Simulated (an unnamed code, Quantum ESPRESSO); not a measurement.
## Quantum ESPRESSO and the unnamed code on the carriers of SrO

Wanted: the same band-edge quantities of SrO from two programs at one cell.

Calculated with Quantum ESPRESSO 7.5 and the unnamed code; DFT LDA, scalar-relativistic, plane waves, PseudoDojo norm-conserving pseudopotentials.

### Step 1. The structure

The structure is hexagonal, space group P6_3/mmc (No. 194). The conventional cell has a = 4.187 Å, b = 4.187 Å, c = 5.046 Å, α = 90.00°, β = 90.00°, γ = 120.00°. Nearest to Sr lie 5 O at 2.42 to 2.52 Å. Nearest to O lie 5 Sr at 2.42 to 2.52 Å. Farther neighbours and most contacts between anions are not listed.

### Step 2. Ground state, Quantum ESPRESSO

The self-consistent density of the unstrained cell, on which its band runs build.

The input, scf.in:

```
 &control
    calculation='scf',
    prefix='x',
    outdir='./tmp',
    pseudo_dir='./pseudo',
    tprnfor=.true.,
    tstress=.true.,
 /
 &system
    ibrav=0,
    nat=4,
    ntyp=2,
    ecutwfc=84.0,
    occupations='fixed',
    nbnd=18,
 /
 &electrons
    conv_thr=1.0d-12,
    mixing_beta=0.7,
    electron_maxstep=100,
 /
ATOMIC_SPECIES
 Sr     87.6200  Sr.upf
 O      15.9990  O.upf
CELL_PARAMETERS angstrom
     4.186757247    0.000000000    0.000000000
    -2.093378623    3.625838136    0.000000000
     0.000000000    0.000000000    5.046337504
ATOMIC_POSITIONS crystal
 Sr     0.333333333   0.666666667   0.937500000
 Sr     0.666666667   0.333333333   0.437500000
 O      0.333333333   0.666666667   0.437500000
 O      0.666666667   0.333333333   0.937500000
K_POINTS automatic
 6 6 6 0 0 0
```

The run is started by

```sh
$ OMP_NUM_THREADS=1 mpirun -n 4 pw.x -nk 4 -in scf.in > scf.out
```

Log:

```text
Program PWSCF v.7.5

     This program is part of the open-source Quantum ESPRESSO suite
     for quantum simulation of materials; please cite
         "P. Giannozzi et al., J. Phys.:Condens. Matter 21 395502 (2009);
         "P. Giannozzi et al., J. Phys.:Condens. Matter 29 465901 (2017);
         "P. Giannozzi et al., J. Chem. Phys. 152 154105 (2020);
     in publications or presentations arising from this work. More details at

     Message from routine setup:
     using ibrav=0 with symmetry is DISCOURAGED, use correct ibrav instead

     G-vector sticks info
     --------------------
     sticks:   dense  smooth     PW     G-vecs:    dense   smooth      PW
     Sum        1453    1453    421                53707    53707    8177

     Using Slab Decomposition

     bravais-lattice index     =            0
     lattice parameter (alat)  =       7.9118  a.u.
     unit-cell volume          =     516.9626 (a.u.)^3
     number of atoms/cell      =            4
     number of atomic types    =            2
     number of electrons       =        32.00
     number of Kohn-Sham states=           18
     kinetic-energy cutoff     =      84.0000  Ry
     charge density cutoff     =     336.0000  Ry
     scf convergence threshold =      1.0E-12
     mixing beta               =       0.7000
     number of iterations used =            8  plain     mixing
     Exchange-correlation= SLA  PW   NOGX NOGC
                           (   1   4   0   0   0   0   0)

     celldm(1)=   7.911825  celldm(2)=   0.000000  celldm(3)=   0.000000
     celldm(4)=   0.000000  celldm(5)=   0.000000  celldm(6)=   0.000000

     crystal axes: (cart. coord. in units of alat)
               a(1) = (   1.000000   0.000000   0.000000 )
               a(2) = (  -0.500000   0.866025   0.000000 )
               a(3) = (   0.000000   0.000000   1.205309 )

     reciprocal axes: (cart. coord. in units 2 pi/alat)
               b(1) = (  1.000000  0.577350 -0.000000 )
               b(2) = (  0.000000  1.154701  0.000000 )
               b(3) = (  0.000000 -0.000000  0.829663 )

     PseudoPot. # 1 for Sr read from file:
     ./pseudo/Sr.upf
     Pseudo is Norm-conserving + core correction, Zval = 10.0
     Using radial grid of 1812 points,  6 beta functions with:
                l(1) =   0
                l(2) =   0
                l(3) =   1
                l(4) =   1
                l(5) =   2
                l(6) =   2

     PseudoPot. # 2 for O  read from file:
     ./pseudo/O.upf
     Pseudo is Norm-conserving + core correction, Zval =  6.0
     Using radial grid of  926 points,  5 beta functions with:
                l(1) =   0
                l(2) =   0
                l(3) =   1
                l(4) =   1
                l(5) =   2

     atomic species   valence    mass     pseudopotential
     Sr               10.00    87.62000     Sr( 1.00)
     O                 6.00    15.99900     O ( 1.00)

     12 Sym. Ops. (no inversion) found ( 6 have fractional translation)

   Cartesian axes

     site n.     atom                  positions (alat units)
         1        Sr     tau(   1) = (  -0.0000000   0.5773503   1.1299775  )
         2        Sr     tau(   2) = (   0.5000000   0.2886751   0.5273228  )
         3        O      tau(   3) = (  -0.0000000   0.5773503   0.5273228  )
         4        O      tau(   4) = (   0.5000000   0.2886751   1.1299775  )

     number of k points=    28
                       cart. coord. in units 2pi/alat
        k(    1) = (   0.0000000   0.0000000   0.0000000), wk =   0.0092593
        k(    2) = (   0.0000000   0.0000000   0.1382771), wk =   0.0185185
        k(    3) = (   0.0000000   0.0000000   0.2765542), wk =   0.0185185
        k(    4) = (   0.0000000   0.0000000  -0.4148313), wk =   0.0092593
        k(    5) = (   0.0000000   0.1924501   0.0000000), wk =   0.0555556
        k(    6) = (   0.0000000   0.1924501   0.1382771), wk =   0.1111111
        k(    7) = (   0.0000000   0.1924501   0.2765542), wk =   0.1111111
        k(    8) = (   0.0000000   0.1924501  -0.4148313), wk =   0.0555556
        k(    9) = (   0.0000000   0.3849002   0.0000000), wk =   0.0555556
        k(   10) = (   0.0000000   0.3849002   0.1382771), wk =   0.1111111
        k(   11) = (   0.0000000   0.3849002   0.2765542), wk =   0.1111111
        k(   12) = (   0.0000000   0.3849002  -0.4148313), wk =   0.0555556
        k(   13) = (   0.0000000  -0.5773503   0.0000000), wk =   0.0277778
        k(   14) = (   0.0000000  -0.5773503   0.1382771), wk =   0.0555556
        k(   15) = (   0.0000000  -0.5773503   0.2765542), wk =   0.0555556
        k(   16) = (   0.0000000  -0.5773503  -0.4148313), wk =   0.0277778
[...]
k(   21) = (   0.1666667   0.4811252   0.0000000), wk =   0.1111111
        k(   22) = (   0.1666667   0.4811252   0.1382771), wk =   0.2222222
        k(   23) = (   0.1666667   0.4811252   0.2765542), wk =   0.2222222
        k(   24) = (   0.1666667   0.4811252  -0.4148313), wk =   0.1111111
        k(   25) = (   0.3333333   0.5773503   0.0000000), wk =   0.0185185
        k(   26) = (   0.3333333   0.5773503   0.1382771), wk =   0.0370370
        k(   27) = (   0.3333333   0.5773503   0.2765542), wk =   0.0370370
        k(   28) = (   0.3333333   0.5773503  -0.4148313), wk =   0.0185185

     Dense  grid:    53707 G-vectors     FFT dimensions: (  48,  48,  60)

     Initial potential from superposition of free atoms

     starting charge      31.9858, renormalised to      32.0000
     Starting wfcs are   18 randomized atomic wfcs

     per-process dynamical memory:    47.8 Mb

     Self-consistent Calculation

     iteration #  1     ecut=    84.00 Ry     beta= 0.70
     Davidson diagonalization with overlap
     ethr =  1.00E-02,  avg # of iterations =  5.3

     total energy              =    -202.77407610 Ry
     estimated scf accuracy    <       1.58491999 Ry

     iteration #  2     ecut=    84.00 Ry     beta= 0.70
     Davidson diagonalization with overlap
     ethr =  4.95E-03,  avg # of iterations =  4.4

     total energy              =    -202.65409011 Ry
     estimated scf accuracy    <       5.21844897 Ry

     iteration #  3     ecut=    84.00 Ry     beta= 0.70
     Davidson diagonalization with overlap
     ethr =  4.95E-03,  avg # of iterations =  3.5

     total energy              =    -203.60782532 Ry
     estimated scf accuracy    <       0.03054639 Ry

     iteration #  4     ecut=    84.00 Ry     beta= 0.70
     Davidson diagonalization with overlap
     ethr =  9.55E-05,  avg # of iterations =  3.1

     total energy              =    -203.61391786 Ry
[...]
ethr =  7.04E-07,  avg # of iterations =  3.4

     total energy              =    -203.61413786 Ry
     estimated scf accuracy    <       0.00001099 Ry

     iteration #  8     ecut=    84.00 Ry     beta= 0.70
     Davidson diagonalization with overlap
     ethr =  3.43E-08,  avg # of iterations =  2.9

     total energy              =    -203.61413666 Ry
     estimated scf accuracy    <       0.00000597 Ry

     iteration #  9     ecut=    84.00 Ry     beta= 0.70
     Davidson diagonalization with overlap
     ethr =  1.86E-08,  avg # of iterations =  2.5

     total energy              =    -203.61413812 Ry
     estimated scf accuracy    <       0.00000016 Ry

     iteration # 10     ecut=    84.00 Ry     beta= 0.70
     Davidson diagonalization with overlap
     ethr =  4.99E-10,  avg # of iterations =  2.8

     total energy              =    -203.61413817 Ry
     estimated scf accuracy    <          1.7E-09 Ry

     iteration # 11     ecut=    84.00 Ry     beta= 0.70
     Davidson diagonalization with overlap
     ethr =  5.36E-12,  avg # of iterations =  4.3

     total energy              =    -203.61413817 Ry
     estimated scf accuracy    <          5.2E-10 Ry

     iteration # 12     ecut=    84.00 Ry     beta= 0.70
     Davidson diagonalization with overlap
     ethr =  1.63E-12,  avg # of iterations =  1.1

     total energy              =    -203.61413817 Ry
     estimated scf accuracy    <          2.8E-10 Ry

     iteration # 13     ecut=    84.00 Ry     beta= 0.70
     Davidson diagonalization with overlap
     ethr =  8.86E-13,  avg # of iterations =  3.0

     total energy              =    -203.61413817 Ry
     estimated scf accuracy    <          1.1E-10 Ry

     iteration # 14     ecut=    84.00 Ry     beta= 0.70
     Davidson diagonalization with overlap
     ethr =  3.42E-13,  avg # of iterations =  2.0

     total energy              =    -203.61413817 Ry
     estimated scf accuracy    <          1.3E-11 Ry

     iteration # 15     ecut=    84.00 Ry     beta= 0.70
     Davidson diagonalization with overlap
     ethr =  1.00E-13,  avg # of iterations =  2.0

     End of self-consistent calculation

          k = 0.0000 0.0000 0.0000 (  6723 PWs)   bands (ev):

   -25.6753 -25.4517  -8.5013  -8.4701  -8.3912  -7.8775  -7.8775  -7.5040
    -7.5040  -7.2777   5.0811   5.0811   5.3268   5.3268   6.0503   6.2436
     8.8978  12.4355

          k = 0.0000 0.0000 0.1383 (  6718 PWs)   bands (ev):

   -25.6602 -25.4665  -8.9821  -8.7283  -7.8525  -7.8525  -7.7688  -7.5289
    -7.5289  -7.0161   5.0604   5.0604   5.2774   5.2774   5.7780   5.8174
     9.1885  12.8422

          k = 0.0000 0.0000 0.2766 (  6748 PWs)   bands (ev):

   -25.6190 -25.5071  -9.2833  -9.1083  -7.7841  -7.7841  -7.5971  -7.5971
    -7.1139  -6.6886   5.0359   5.0359   5.1519   5.1657   5.1657   5.2304
     9.8073  11.6624

          k = 0.0000 0.0000-0.4148 (  6736 PWs)   bands (ev):

   -25.5629 -25.5629  -9.3207  -9.3207  -7.6906  -7.6906  -7.6906  -7.6906
    -6.6981  -6.6981   4.9149   4.9149   5.0678   5.0678   5.0678   5.0678
    10.6301  10.6301

          k = 0.0000 0.1925 0.0000 (  6710 PWs)   bands (ev):

   -25.6560 -25.4586  -9.0174  -8.9067  -8.3228  -7.9258  -7.5011  -7.3407
    -7.3280  -7.0527   4.9312   5.2804   5.3036   5.4796   6.0155   6.1704
     9.6597  12.1721

          k = 0.0000 0.1925 0.1383 (  6727 PWs)   bands (ev):

   -25.6425 -25.4716  -9.2666  -9.0887  -8.0357  -7.8977  -7.5299  -7.3716
    -7.2005  -6.8568   4.8981   5.2255   5.2566   5.4340   5.7568   5.7969
     9.9074  12.3483

          k = 0.0000 0.1925 0.2766 (  6755 PWs)   bands (ev):

   -25.6059 -25.5071  -9.5262  -9.3946  -7.8208  -7.7336  -7.6083  -7.4444
    -6.8484  -6.5640   4.7826   4.9661   5.2244   5.2624   5.3288   5.3322
    10.4501  11.9650

          k = 0.0000 0.1925-0.4148 (  6732 PWs)   bands (ev):

   -25.5562 -25.5562  -9.5710  -9.5710  -7.7149  -7.7149  -7.5619  -7.5619
    -6.5422  -6.5422   4.7008   4.7008   5.1592   5.1592   5.2459   5.2459
    11.1543  11.1543

          k = 0.0000 0.3849 0.0000 (  6716 PWs)   bands (ev):

[...]
10.6742  11.3855

          k = 0.0000 0.3849 0.1383 (  6741 PWs)   bands (ev):

[...]
10.8064  11.5270

          k = 0.0000 0.3849 0.2766 (  6727 PWs)   bands (ev):

[...]
11.1129  11.6732

          k = 0.0000 0.3849-0.4148 (  6736 PWs)   bands (ev):

[...]
11.4704  11.4704

          k = 0.0000-0.5774 0.0000 (  6692 PWs)   bands (ev):

[...]
10.5150  11.0386

          k = 0.0000-0.5774 0.1383 (  6712 PWs)   bands (ev):

[...]
10.6090  11.1717

          k = 0.0000-0.5774 0.2766 (  6712 PWs)   bands (ev):

[...]
10.8637  11.3311

          k = 0.0000-0.5774-0.4148 (  6724 PWs)   bands (ev):

[...]
11.1801  11.1801

          k = 0.1667 0.2887 0.0000 (  6737 PWs)   bands (ev):

[...]
k = 0.1667 0.2887 0.1383 (  6720 PWs)   bands (ev):

[...]
k = 0.1667 0.2887 0.2766 (  6729 PWs)   bands (ev):

[...]
k = 0.1667 0.2887-0.4148 (  6756 PWs)   bands (ev):

[...]
k = 0.1667 0.4811 0.0000 (  6714 PWs)   bands (ev):

[...]
10.2616  10.2954

          k = 0.1667 0.4811 0.1383 (  6714 PWs)   bands (ev):

[...]
10.3940  10.5162

          k = 0.1667 0.4811 0.2766 (  6707 PWs)   bands (ev):

[...]
10.6589  10.9622

          k = 0.1667 0.4811-0.4148 (  6714 PWs)   bands (ev):

[...]
10.9648  10.9648

          k = 0.3333 0.5774 0.0000 (  6732 PWs)   bands (ev):

   -25.5355 -25.5355  -9.7158  -9.7158  -8.2311  -7.8219  -7.8219  -7.5793
    -6.2430  -6.2430   5.2492   5.2492   5.9278   5.9350   5.9350   6.2076
     9.8135   9.8431

          k = 0.3333 0.5774 0.1383 (  6699 PWs)   bands (ev):

   -25.5349 -25.5349  -9.8489  -9.8489  -8.1899  -7.6668  -7.6668  -7.6257
    -6.1846  -6.1846   5.1466   5.1466   5.6765   5.6765   5.9140   6.1293
     9.9462  10.0822

          k = 0.3333 0.5774 0.2766 (  6672 PWs)   bands (ev):

   -25.5335 -25.5335 -10.0658 -10.0658  -8.0758  -7.7503  -7.4260  -7.4260
    -6.0397  -6.0397   4.7677   4.7677   5.3850   5.3850   5.8912   5.9893
    10.2287  10.5524

          k = 0.3333 0.5774-0.4148 (  6690 PWs)   bands (ev):

   -25.5328 -25.5328 -10.1582 -10.1582  -7.9157  -7.9157  -7.3323  -7.3323
    -5.9522  -5.9522   4.5222   4.5222   5.3140   5.3140   5.9037   5.9037
    10.5589  10.5589

     highest occupied, lowest unoccupied level (ev):     6.2436    8.8978

!    total energy              =    -203.61413817 Ry
     estimated scf accuracy    <          1.1E-14 Ry

     The total energy is the sum of the following terms:
     one-electron contribution =     -54.21385080 Ry
     hartree contribution      =      42.98218037 Ry
     xc contribution           =     -50.17857547 Ry
     ewald contribution        =    -142.20389228 Ry

     convergence has been achieved in  15 iterations

     Forces acting on atoms (cartesian axes, Ry/au):

     atom    1 type  1   force =     0.00000000   -0.00000000   -0.00000038
     atom    2 type  1   force =    -0.00000000   -0.00000000   -0.00000038
     atom    3 type  2   force =     0.00000000    0.00000000    0.00000038
     atom    4 type  2   force =     0.00000000    0.00000000    0.00000038

     Total force =     0.000001     Total SCF correction =     0.000000

     Computing stress (Cartesian axis) and pressure

          total   stress  (Ry/bohr**3)                   (kbar)     P=       -0.17
  -0.00000101   0.00000000   0.00000000           -0.15        0.00        0.00
   0.00000000  -0.00000101  -0.00000000            0.00       -0.15       -0.00
   0.00000000  -0.00000000  -0.00000150            0.00       -0.00       -0.22

     Writing all to output data dir ./tmp/x.save/ :
     XML data file, charge density, pseudopotentials, collected wavefunctions

   JOB DONE.
```

Wall time 20 s (4 MPI ranks of Arm Neoverse V2, shared host); peak memory 0.1 GiB.

Numbers from this step:

```yaml
free_energy: -2770.3115 eV
energy_per_atom: -692.5779 eV
volume_per_atom: 19.15 Å³
pressure: -0.01733 GPa
gap_on_the_ground_state_mesh: 2.654 eV
```

At this level the gap is 2.65 eV on the k-mesh of the self-consistent run, which can miss the band edges.

(Part 1 of 5 ends here.)

[Launcher and loader lines and one remark on files are left out of these logs.]

[Logs are printed without paths, hosts, clocks, repeated set-up lines and the standing remarks that a program may print on its own settings, such as how far it seeks lower states.]

[Hosts, paths, dates, database ids (printed as entryN), source tags and the programs' standing remarks are cut or masked in the printed files.]
